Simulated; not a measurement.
# VO2: which magnetic order is lowest

Does VO2 prefer parallel or opposed moments?

Calculated with an electronic-structure code; LDA with U = 4.16 eV on V d; plane-wave spin-polarised DFT, collinear, default PAW files, self-consistent single point.

The database entry behind the starting cell differs from later determinations by our own check (a about 0.6 % short), so it need not match the best structure at ambient conditions.

**1. Starting point**

It takes space group P4_2/mnm (No. 136, tetragonal). The conventional cell has a = 4.530 Å, b = 4.530 Å, c = 2.869 Å, α = 90.00°, β = 90.00°, γ = 90.00°. Nearest to V lie 6 O at 1.90 to 1.95 Å. O has 3 V at 1.90 to 1.95 Å nearest. Farther neighbours and most contacts between anions are not listed.

Coordinates:

```cif
data_structure
_symmetry_space_group_name_H-M 'P4_2/mnm'
_symmetry_Int_Tables_number 136
_cell_length_a 4.5300
_cell_length_b 4.5300
_cell_length_c 2.8690
_cell_angle_alpha 90.000
_cell_angle_beta 90.000
_cell_angle_gamma 90.000
_cell_volume 58.87
loop_
_atom_site_label
_atom_site_type_symbol
_atom_site_symmetry_multiplicity
_atom_site_Wyckoff_symbol
_atom_site_fract_x
_atom_site_fract_y
_atom_site_fract_z
_atom_site_occupancy
V1 V 2 a 0.00000 0.00000 0.00000 1
O1 O 4 f 0.30500 0.30500 0.00000 1
```

**2. Start 1: ferro ++**

The first start has every moment pointing the same way.

input.yaml

```yaml
crystal:
  lattice:
    - [4.53, 0.0, 0.0]
    - [0.0, 4.53, 0.0]
    - [0.0, 0.0, 2.869]
  atoms:
    - { symbol: V, position: [0.0, 0.0, 0.0], spin: 2.0 }
    - { symbol: V, position: [0.5, 0.5, 0.5], spin: 2.0 }
    - { symbol: O, position: [0.305, 0.305, 0.0] }
    - { symbol: O, position: [0.195, 0.805, 0.5] }
    - { symbol: O, position: [0.695, 0.695, 0.0] }
    - { symbol: O, position: [0.805, 0.195, 0.5] }
magnetization:
  spin_polarized: true
kpoints:
  mp_grid: { grid: [6, 6, 10] }
hamiltonian:
  xc: lda
  hubbard:
    sites: [{ species: V, l: d, u_eff: 4.16 }]
    projectors: ortho-atomic
scf:
  occupations: { method: fermi_dirac, width: 0.1 }
checkpoint:
  write: ground.run
  compress: false
  write_wavefunctions: false
  write_every: 100000
```

Command:

```sh
$ dft run input.yaml --threads 4 --pin off --max-ram 8192MiB --backend cpu --events-out ev --progress --plain --runs-dir out
```

Numbers of over 12 decimals in the logs are rounded to 6 here.

The program printed:

```text
Engine: dft, aarch64-unknown-linux-gnu
Pseudopotentials: kind: paw
Pseudopotential: V, paw, valence charge 13, recommended cutoff 420 eV (normal), V.paw
Pseudopotential: O, paw, valence charge 6, recommended cutoff 420 eV (normal), O.paw
Functional definition: SPW92
  exchange = slater_x
  correlation = pw_c
Crystal: 6 atoms, lattice volume = 58.874 Å³
Basis set: ecut = 420 eV, 1153 PW (Γ)
Bands: 33, of which v1, the nominal top of the filled ones, is band 25 counted from 1 (24 counted from 0)
Symmetry: 16 space group operations
Space group: P42/mnm (ITA 136), of the structure as read, at distance tolerance 3.9e-5 Å
Magnetic group: BNS 136.495 (UNI 1155), of the structure as read, at distance tolerance 3.9e-5 Å
k-points: 60 of 360
Non-local potential: V, projectors of the file, l = 0: 3, l = 1: 2, l = 2: 3, l = 3: 1
Non-local potential: O, projectors of the file, l = 0: 2, l = 1: 2, l = 2: 1
PAW form: soft (Blöchl's): semilocal exchange-correlation on the pseudo side does not see the compensation charge
PAW frozen core: V, regenerated for the run's functional, and the local potential with it (the file was generated under x = pbe(κ = 0.804, μ = 0.219515), c = pbe(β = 0.066725))
PAW frozen core: O, regenerated for the run's functional, and the local potential with it (the file was generated under x = pbe(κ = 0.804, μ = 0.219515), c = pbe(β = 0.066725))
PAW one-centre angular grid: V, 590 points (default); XC on 64 Gauss nodes
PAW one-centre angular grid: O, 110 points (default); XC on 64 Gauss nodes
Initial density: superposition of atomic densities (chi_scale 0.1, normalization cell, long waves kept (reshape's long-wave potential 0.00 eV rms))
Starting moments: Σ|m| = 4 μB on 2 of 6 sites
Initial wavefunctions: pseudopotential atomic-orbital guess
Functional: x = slater, c = lda
iter 1 solved again at ethr=2.67e-3 eV; its pass at ethr=3.10e-3 eV (dr2=1.33e0 eV) is discarded
SCF iter   1: F=—  HF=-7937.638037 eV  |F-HF|=—  |Δ(HF+E_count)|=         —  Δρ=5.77e-2 (↑3.97e-2 ↓5.77e-2)  dr2=1.34e0  dr2_m=1.00e0  M=2.000 μB ∫|m|=3.805 μB  β_m=0.30  ethr=2.67e-3  ⟨swp⟩=1.0  Hψ=18956  notcnv=0
preconditioner: auto → Kerker (q_TF=auto, 2.655 Å⁻¹)  [metal: Δε(μ)=0.014 eV  Ē_g=9.991 eV  σ=0.100 eV  W_gap=0.04  n_scr=18 (ndim 8)  ℏωp=28.2 eV  f_vac=0.000  D(μ)=4.12/eV (n_scr^D=46)]
spin=Collinear: Kerker preconditioning applied to the charge; magnetization (m = ρ↑ − ρ↓) channel mixes plain (no charge-response kernel on spin).
SCF iter   2: F=—  HF=-7937.904413 eV  |F-HF|=—  |Δ(HF+E_count)|=   2.66e-1  Δρ=4.15e-2 (↑3.13e-2 ↓4.15e-2)  dr2=7.97e-1  dr2_m=5.42e-1  M=2.000 μB ∫|m|=3.726 μB  β_m=0.30  ethr=2.67e-3  ⟨swp⟩=1.4  Hψ=4051  notcnv=0
SCF iter   3: F=—  HF=-7937.939084 eV  |F-HF|=—  |Δ(HF+E_count)|=   3.47e-2  Δρ=2.90e-2 (↑2.90e-2 ↓2.15e-2)  dr2=7.31e-2  dr2_m=3.25e-1  M=2.000 μB ∫|m|=3.579 μB  β_m=0.30  ethr=1.59e-3  ⟨swp⟩=2.0  Hψ=6960  notcnv=0
SCF iter   4: F=—  HF=-7938.048480 eV  |F-HF|=—  |Δ(HF+E_count)|=   1.09e-1  Δρ=1.90e-2 (↑1.90e-2 ↓1.69e-2)  dr2=2.03e-2  dr2_m=1.68e-1  M=2.000 μB ∫|m|=3.576 μB  β_m=0.30  ethr=1.46e-4  ⟨swp⟩=2.5  Hψ=8286  notcnv=0  defer=65
SCF iter   5: F=—  HF=-7938.129770 eV  |F-HF|=—  |Δ(HF+E_count)|=   8.13e-2  Δρ=1.47e-2 (↑1.47e-2 ↓1.28e-2)  dr2=1.12e-2  dr2_m=9.72e-2  M=2.000 μB ∫|m|=3.541 μB  β_m=0.30  ethr=4.07e-5  ⟨swp⟩=2.4  Hψ=5676  notcnv=0  defer=65
SCF iter   6: F=—  HF=-7938.192128 eV  |F-HF|=—  |Δ(HF+E_count)|=   6.24e-2  Δρ=1.16e-2 (↑1.16e-2 ↓9.97e-3)  dr2=7.92e-3  dr2_m=5.84e-2  M=2.000 μB ∫|m|=3.514 μB  β_m=0.30  ethr=2.23e-5  ⟨swp⟩=2.2  Hψ=5539  notcnv=0  defer=65
SCF iter   7: F=—  HF=-7938.241956 eV  |F-HF|=—  |Δ(HF+E_count)|=   4.98e-2  Δρ=8.21e-3 (↑8.21e-3 ↓8.04e-3)  dr2=4.92e-4  dr2_m=3.54e-2  M=2.000 μB ∫|m|=3.491 μB  β_m=0.30  ethr=1.58e-5  ⟨swp⟩=2.0  Hψ=7758  notcnv=0  defer=69
Mixer restart at iter 7: flushing history
spin-set hold released at iteration 7 (site moments contracting): the magnetisation degrees of freedom join the quasi-Newton model from the next iteration; the mixer history was flushed
SCF iter   8: F=—  HF=-7938.287757 eV  |F-HF|=—  |Δ(HF+E_count)|=   4.58e-2  Δρ=8.33e-3 (↑8.33e-3 ↓5.98e-3)  dr2=3.06e-3  dr2_m=2.64e-2  M=2.000 μB ∫|m|=3.464 μB  β_m=0.65  ethr=9.83e-7  ⟨swp⟩=2.0  Hψ=7025  notcnv=0  defer=69
[...]
SCF 1 converged in 20 iterations: F = -7938.577013 eV  dr2 = 1.44e-8
  greatest PAW one-centre occupation: 1.000 electrons in one spin orbital (limit 2), on the V atom at site 1 (counted from 0), in its partial waves of l = 0
Symmetry: 4 space group operations
k-points: 128 of 360
Initial density: read from a saved state, or passed on in memory by an earlier SCF of this step, an earlier step, the calling program or the single point that the run made first
Starting moments: Σ|m| = 4 μB on 2 of 6 sites; this step starts from the density that it was given
[...]
preconditioner: auto → Resta (q_TF=auto, 2.655 Å⁻¹)  ε∞=8.6  [insulator: Δε(μ)=0.961 eV  Ē_g=10.266 eV  σ=0.100 eV  W_gap=0.98  n_scr=18 (ndim 8)  ℏωp=28.2 eV  f_vac=0.015  D(μ)=0.01/eV (n_scr^D=0)  ε∞_Penn≈8.6]
spin=Collinear: Resta preconditioning applied to the charge; magnetization (m = ρ↑ − ρ↓) channel mixes plain (no charge-response kernel on spin).
[...]
SCF 2 converged in 10 iterations: F = -7938.678365 eV  dr2 = 5.72e-9
[...]
preconditioner: auto → Kerker (q_TF=auto, 2.655 Å⁻¹)  [metal: Δε(μ)=0.144 eV  Ē_g=10.256 eV  σ=0.100 eV  W_gap=0.34  n_scr=18 (ndim 8)  ℏωp=28.2 eV  f_vac=0.015  D(μ)=0.17/eV (n_scr^D=0)]
spin=Collinear: Kerker preconditioning applied to the charge; magnetization (m = ρ↑ − ρ↓) channel mixes plain (no charge-response kernel on spin).
[...]
SCF 3 converged in 7 iterations: F = -7938.577013 eV  dr2 = 1.67e-10
[...]
preconditioner: auto → Resta (q_TF=auto, 2.655 Å⁻¹)  ε∞=8.9  [insulator: Δε(μ)=0.822 eV  Ē_g=10.010 eV  σ=0.100 eV  W_gap=0.96  n_scr=18 (ndim 8)  ℏωp=28.2 eV  f_vac=0.017  D(μ)=0.04/eV (n_scr^D=0)  ε∞_Penn≈8.9]
spin=Collinear: Resta preconditioning applied to the charge; magnetization (m = ρ↑ − ρ↓) channel mixes plain (no charge-response kernel on spin).
[...]
SCF 4 converged in 2 iterations: F = -7938.678365 eV  dr2 = 1.42e-9
Initial wavefunctions: those read from a saved state, or passed on in memory by an earlier step or the calling program
iter 1 solved again at ethr=2.88e-12 eV; its pass at ethr=2.00e-6 eV (dr2=1.44e-9 eV) is discarded
SCF iter   1: F=—  HF=-7938.678365 eV  |F-HF|=—  |Δ(HF+E_count)|=         —  Δρ=1.45e-6 (↑1.10e-6 ↓1.45e-6)  dr2=1.45e-9  dr2_m=1.47e-10  M=2.000 μB ∫|m|=2.452 μB  ethr=2.88e-12  ⟨swp⟩=1.0  Hψ=42644  notcnv=0
spin=Collinear: Resta preconditioning applied to the charge; magnetization (m = ρ↑ − ρ↓) channel mixes plain (no charge-response kernel on spin).
SCF iter   2: F=—  HF=-7938.678344 eV  |F-HF|=—  |Δ(HF+E_count)|=   2.13e-5  Δρ=1.49e-4 (↑1.46e-4 ↓1.49e-4)  dr2=2.15e-5  dr2_m=1.08e-7  M=2.000 μB ∫|m|=2.452 μB  ethr=2.00e-6  ⟨swp⟩=1.0  Hψ=36352  notcnv=0
SCF iter   3: F=—  HF=-7938.678337 eV  |F-HF|=—  |Δ(HF+E_count)|=   6.53e-6  Δρ=1.53e-5 (↑1.53e-5 ↓5.05e-6)  dr2=4.85e-8  dr2_m=3.14e-8  M=2.000 μB ∫|m|=2.452 μB  ethr=2.00e-10  ⟨swp⟩=2.1  Hψ=24181  notcnv=0
SCF iter   4: F=-7938.678365 eV  HF=-7938.678365 eV  |F-HF|=3.27e-9  |Δ(HF+E_count)|=   2.78e-5  Δρ=2.08e-6 (↑2.08e-6 ↓1.13e-6)  dr2=4.41e-9  dr2_m=2.48e-10  M=2.000 μB ∫|m|=2.452 μB  ethr=2.00e-10  ⟨swp⟩=1.0  Hψ=17920  notcnv=0
an SCF along what the orbitals of the run's state read of its open shells (or to have them read: on a GPU, or by another smearing), with 12 of the crystal's symmetry operations given up (128 k-points in place of 60), reached no lower state that the run goes on to. This is no proof of a minimum
Symmetry: 2 space group operations
k-points: 184 of 360
iter 1 solved again at ethr=2.88e-12 eV; its pass at ethr=2.00e-6 eV (dr2=1.44e-9 eV) is discarded
SCF iter   1: F=—  HF=-7938.678365 eV  |F-HF|=—  |Δ(HF+E_count)|=         —  Δρ=1.45e-6 (↑1.10e-6 ↓1.45e-6)  dr2=1.45e-9  dr2_m=1.47e-10  M=2.000 μB ∫|m|=2.452 μB  ethr=2.88e-12  ⟨swp⟩=1.0  Hψ=61540  notcnv=0
spin=Collinear: Resta preconditioning applied to the charge; magnetization (m = ρ↑ − ρ↓) channel mixes plain (no charge-response kernel on spin).
SCF iter   2: F=—  HF=-7938.678367 eV  |F-HF|=—  |Δ(HF+E_count)|=   2.31e-6  Δρ=8.61e-5 (↑8.61e-5 ↓7.90e-5)  dr2=1.69e-5  dr2_m=1.02e-7  M=2.000 μB ∫|m|=2.453 μB  ethr=2.00e-6  ⟨swp⟩=1.0  Hψ=44632  notcnv=0
SCF iter   3: F=—  HF=-7938.678365 eV  |F-HF|=—  |Δ(HF+E_count)|=   2.67e-6  Δρ=1.89e-5 (↑1.89e-5 ↓1.23e-5)  dr2=4.23e-7  dr2_m=2.58e-8  M=2.000 μB ∫|m|=2.452 μB  ethr=3.81e-8  ⟨swp⟩=1.0  Hψ=25760  notcnv=0
SCF iter   4: F=-7938.678365 eV  HF=-7938.678365 eV  |F-HF|=2.39e-9  |Δ(HF+E_count)|=   3.81e-7  Δρ=1.21e-6 (↑1.21e-6 ↓1.04e-6)  dr2=2.72e-9  dr2_m=5.16e-11  M=2.000 μB ∫|m|=2.452 μB  ethr=2.00e-10  ⟨swp⟩=1.0  Hψ=25760  notcnv=0
an SCF along what the orbitals of the run's state read of its open shells (or to have them read: on a GPU, or by another smearing), with 14 of the crystal's symmetry operations given up (184 k-points in place of 60), reached no lower state that the run goes on to. This is no proof of a minimum
SCF converged after 2 iterations
Stability not told: the SCF's own minimisation came to no verdict on its close; the lowest value that the minimisation read is 1.2e-2 (residual 3.5e-4): no lower mode is shown, and none is ruled out
Magnetization: 2.0000 μB (26.0000 up, 24.0000 down)
Absolute magnetization: 2.4523 μB (∫|ρ↑−ρ↓|, with the PAW one-centre terms)
Spin contamination: 0.0326 ħ² per cell (⟨S²⟩ above its minimum at these occupations)
Per-site moments (μB) at R_I (Å): [(0.857881, 0.784662), (0.857881, 0.784662), (-0.048060, 0.784662), (-0.048060, 0.784662), (-0.048060, 0.784662), (-0.048060, 0.784662)]
Free energy (F): -7938.678365 eV
Harris-Foulkes:  -7938.678365 eV  (|F-HF|=8.75e-10)
Internal energy: -7938.676065 eV  (E = F + TS)
E sigma→0 (E₀):  -7938.677215 eV
Entropy (-TS):   -0.002301 eV (-0.383 meV/atom)
Fermi energy:    10.305987 eV
--- Per-component energies (eV) ---
  E_band       = -454.326328
  E_kinetic    = 1366.072329
  E_local      = -3568.581754  (includes V_loc(G=0)·N_el)
  E_nonlocal   = 107.259820
  E_hartree    = 1436.627261
  E_xc         = -548.057898
  E_vxc        = -701.913524  (∫ρ·V_xc dr)
  E_hubbard    = 6.599021  (on-site DFT+U / exact-exchange correction)
  E_vhub       = 0.160019  (the Hubbard potential's part of the band-sum identity)
  E_paw        = -2703.926537  (= ΣΔE_a)
  E_vpaw       = -530.587381  (= ΣTr[D̂ρ^β])
  E_aug_tail   = 0.010581  (compensation charges beyond the density's cutoff)
  E_ewald      = -4035.758874
  E_core_change = 1.079986  (= ΣΔE_core)
  E_smearing   = -0.002301  (= −TS)
  E_closure    = 0.000000  (closes the sum)
  Σ components = -7938.678365   (vs F -7938.678365, Δ=0.00e0)
--- Band table (eV; the first three rows and the last of 256) ---
  k-point 0 ↑: bands = [... 21 lower, 8.5603, 8.8357, 9.0818, 9.0819, 9.5033, 11.1615, 11.1621, 11.2180, ... 4 higher]
  k-point 1 ↑: bands = [... 21 lower, 8.7683, 8.8152, 8.8153, 9.0601, 9.4852, 11.1175, 11.3523, 11.3529, ... 4 higher]
  k-point 2 ↑: bands = [... 21 lower, 8.1931, 8.1933, 8.9544, 9.3140, 9.3194, 10.9514, 11.7488, 11.7493, ... 4 higher]
  k-point 127 ↓: bands = [... 21 lower, 8.1640, 8.7155, 8.7155, 12.2134, 12.2134, 12.6250, 12.6250, 13.9386, ... 4 higher]
Occupation matrices written to <dir>
```

Run time: 3 min. Hardware: 4 threads of Arm Neoverse V2, shared host; peak memory 2.1 GiB.

In the SCF lines HF is the Harris–Foulkes energy and dr2 the Hartree energy of the density residual, in eV; the loop may stop once dr2 is under the threshold and the program's other checks hold. Hψ counts applications of the Hamiltonian.

Site moment by atom:

| atom | site moment (μB) |
| --- | --- |
| V1 | 0.858 |
| V2 | 0.858 |
| O3 | -0.048 |
| O4 | -0.048 |
| O5 | -0.048 |
| O6 | -0.048 |

The run ends ferromagnetic, with moments up to 0.858 μB.

**3. Order 2, typed as antiferro q=(1/2,1/2,1/2) +−+−**

Wavevectors q are in fractions of the reciprocal vectors of the first cell as typed.

Opposed moments come next.

To compare like with like, the orbital state of the lowest run so far is carried over.

This order needs a doubled cell of 12 atoms.

input.yaml

```yaml
crystal:
  lattice:
    - [9.06, 0.0, 0.0]
    - [4.53, 4.53, 0.0]
    - [4.53, 0.0, 2.869]
  atoms:
    - { symbol: V, position: [0.0, 0.0, 0.0], spin: 2.0 }
    - { symbol: V, position: [0.5, 0.0, 0.0], spin: -2.0 }
    - { symbol: V, position: [0.75, 0.5, 0.5], spin: 2.0 }
    - { symbol: V, position: [0.25, 0.5, 0.5], spin: -2.0 }
    - { symbol: O, position: [0.0, 0.305, 0.0] }
    - { symbol: O, position: [0.5, 0.305, 0.0] }
    - { symbol: O, position: [0.445, 0.805, 0.5] }
    - { symbol: O, position: [0.945, 0.805, 0.5] }
    - { symbol: O, position: [0.0, 0.695, 0.0] }
    - { symbol: O, position: [0.5, 0.695, 0.0] }
    - { symbol: O, position: [0.055, 0.195, 0.5] }
    - { symbol: O, position: [0.555, 0.195, 0.5] }
magnetization:
  spin_polarized: true
kpoints:
  mp_grid: { grid: [6, 6, 12] }
hamiltonian:
  xc: lda
  hubbard:
    occupation_matrices:
      a0_more:
        matrix:
          - [0.815, 0.0, 0.0, 0.0008, 0.2665]
          - [0.0, 0.2728, -0.0652, 0.0, 0.0]
          - [0.0, -0.0652, 0.2728, 0.0, 0.0]
          - [0.0008, 0.0, 0.0, 0.2089, 0.0005]
          - [0.2665, 0.0, 0.0, 0.0005, 0.5482]
      a0_less:
        matrix:
          - [0.1576, 0.0, 0.0, 0.0, -0.089]
          - [0.0, 0.2307, -0.0718, 0.0, 0.0]
          - [0.0, -0.0718, 0.2307, 0.0, 0.0]
          - [0.0, 0.0, 0.0, 0.1559, 0.0]
          - [-0.089, 0.0, 0.0, 0.0, 0.2415]
      a1_more:
        matrix:
          - [0.815, 0.0, 0.0, 0.0008, -0.2665]
          - [0.0, 0.2728, 0.0652, 0.0, 0.0]
          - [0.0, 0.0652, 0.2728, 0.0, 0.0]
          - [0.0008, 0.0, 0.0, 0.2089, -0.0005]
          - [-0.2665, 0.0, 0.0, -0.0005, 0.5482]
      a1_less:
        matrix:
          - [0.1576, 0.0, 0.0, 0.0, 0.089]
          - [0.0, 0.2307, 0.0718, 0.0, 0.0]
          - [0.0, 0.0718, 0.2307, 0.0, 0.0]
          - [0.0, 0.0, 0.0, 0.1559, 0.0]
          - [0.089, 0.0, 0.0, 0.0, 0.2415]
    sites:
      - { site: 0, l: d, u_eff: 4.16, starting_ns: [{ spin: up, occupation_matrix: a0_more }, { spin: down, occupation_matrix: a0_less }] }
      - { site: 1, l: d, u_eff: 4.16, starting_ns: [{ spin: up, occupation_matrix: a0_less }, { spin: down, occupation_matrix: a0_more }] }
      - { site: 2, l: d, u_eff: 4.16, starting_ns: [{ spin: up, occupation_matrix: a1_more }, { spin: down, occupation_matrix: a1_less }] }
      - { site: 3, l: d, u_eff: 4.16, starting_ns: [{ spin: up, occupation_matrix: a1_less }, { spin: down, occupation_matrix: a1_more }] }
    projectors: ortho-atomic
scf:
  occupations: { method: fermi_dirac, width: 0.1 }
  lower_state_search: "off"
checkpoint:
  write: ground.run
  compress: false
  write_wavefunctions: false
  write_every: 100000
```

The program printed:

```text
Warning: crystal.symmetry: narrowed to the stabiliser of the occupation matrices — unitary ops 8 → 4, anti-unitary 8 → 4; lowered by the specified shells (site 0, l: d), (site 1, l: d), (site 2, l: d), (site 3, l: d); largest admitted image defect 2.2e-16, smallest excluded 1.6e-3 — at a rounding scale rather than a splitting's, so precision (not physics) most likely lowered the group: (i) a fixed point transcribed at too few decimals — re-emit the block at full precision (to 7 decimals or more, rounded to nearest) from a symmetrised source (a converged report's `n_mat` / `n_mat_spinor`) (of a frozen-density pass: [rest of the remark cut]
basis.fft_grid_basis auto: the FFT boxes are laid along the combinations [[1, 0, -1], [0, 1, -1], [0, 0, 1]] of the cell's own vectors, 5.362, 5.362 and 5.362 Å long. The dense box has 36×36×36 points. Along the cell's own vectors, as sized, it would have 64×45×36, 2.22 times as many. basis.fft_grid_basis: typed keeps the cell's own vectors: state it where this run's energies or levels are differenced outside the engine with another run's, or held beside a run that keeps those vectors.
[...]
Crystal: 12 atoms, lattice volume = 117.749 Å³
Basis set: ecut = 420 eV, 2313 PW (Γ), FFT grids on a1−a3, a2−a3, a3
Bands: 66, of which v1, the nominal top of the filled ones, is band 50 counted from 1 (49 counted from 0)
Symmetry: 4 space group operations
k-points: 88 of 432 (time reversal used)
[...]
Starting moments: Σ|m| = 8 μB on 4 of 12 sites
[...]
SCF iter   1: F=—  HF=-15877.253306 eV  |F-HF|=—  |Δ(HF+E_count)|=         —  Δρ=6.61e-2 (↑6.61e-2 ↓6.61e-2)  dr2=4.11e0  dr2_m=3.30e0  M=0.000 μB ∫|m|=5.095 μB  β_m=0.30  ethr=3.10e-3  ⟨swp⟩=5.9  Hψ=20239  notcnv=0  defer=1
[...]
SCF iter  13: F=-15877.335233 eV  HF=-15877.335233 eV  |F-HF|=2.05e-8  |Δ(HF+E_count)|=   3.89e-7  Δρ=4.04e-6 (↑4.04e-6 ↓4.04e-6)  dr2=4.33e-8  dr2_m=5.44e-9  M=0.000 μB ∫|m|=4.352 μB  ethr=1.00e-10  ⟨swp⟩=3.0  Hψ=12701  notcnv=0
SCF 1 converged in 13 iterations: F = -15877.335233 eV  dr2 = 4.33e-8
[...]
SCF converged after 13 iterations
Magnetization: 0.0000 μB (50.0000 up, 50.0000 down)
Absolute magnetization: 4.3523 μB (∫|ρ↑−ρ↓|, with the PAW one-centre terms)
[...]
Per-site moments (μB) at R_I (Å): [(0.790768, 0.784662), (-0.790768, 0.784662), (0.790768, 0.784662), (-0.790768, 0.784662), (-0.018586, 0.784662), (0.018586, 0.784662), (-0.018586, 0.784662), (0.018586, 0.784662), (-0.018586, 0.784662), (0.018586, 0.784662), (-0.018586, 0.784662), (0.018586, 0.784662)]
Free energy (F): -15877.335233 eV
[...]
Internal energy: -15877.333241 eV  (E = F + TS)
E sigma→0 (E₀):  -15877.334237 eV
Entropy (-TS):   -0.001992 eV (-0.166 meV/atom)
Fermi energy:    10.410483 eV
[...]
--- Specified on-site occupations, and those of the state reported ---
  electrons in the specified blocks: 12.5364 specified, 12.5307 found
  site 0 (l=d) ↑: largest change of an orbital's occupation 0.0382; electrons 2.1177 specified, 2.0770 found; spectral distance 0.0312
[...]
site 1 (l=d) ↓: largest change of an orbital's occupation 0.0382; electrons 2.1177 specified, 2.0770 found; spectral distance 0.0312
[...]
Occupation matrices written to <dir>
```

Run time: 24 s. Hardware: 4 threads; peak memory 1.2 GiB; 96 s of CPU time.

Site moment by atom:

| atom | site moment (μB) |
| --- | --- |
| V1 | 0.791 |
| V2 | -0.791 |
| V3 | 0.791 |
| V4 | -0.791 |
| O5 | -0.019 |
| O6 | 0.019 |
| O7 | -0.019 |
| O8 | 0.019 |
| O9 | -0.019 |
| O10 | 0.019 |
| O11 | -0.019 |
| O12 | 0.019 |

The run ends antiferromagnetic, with moments up to 0.791 μB, 1.79 meV an atom above the first run in free energy.

[end of part 1 of 2]

[Logs and program files are shortened in this print: banners, set-up blocks, solver, clock and traceback lines can be left out without a mark of their own.]

[Logs are printed without paths, hosts, clocks, repeated set-up lines and the standing remarks that a program may print on its own settings, such as how far it seeks lower states.]

[Hosts, paths, dates, database ids (printed as entryN), source tags and the programs' standing remarks are cut or masked in the printed files.]

[Where a cell is said to come from a database of computed structures, the database is the Materials Project.]
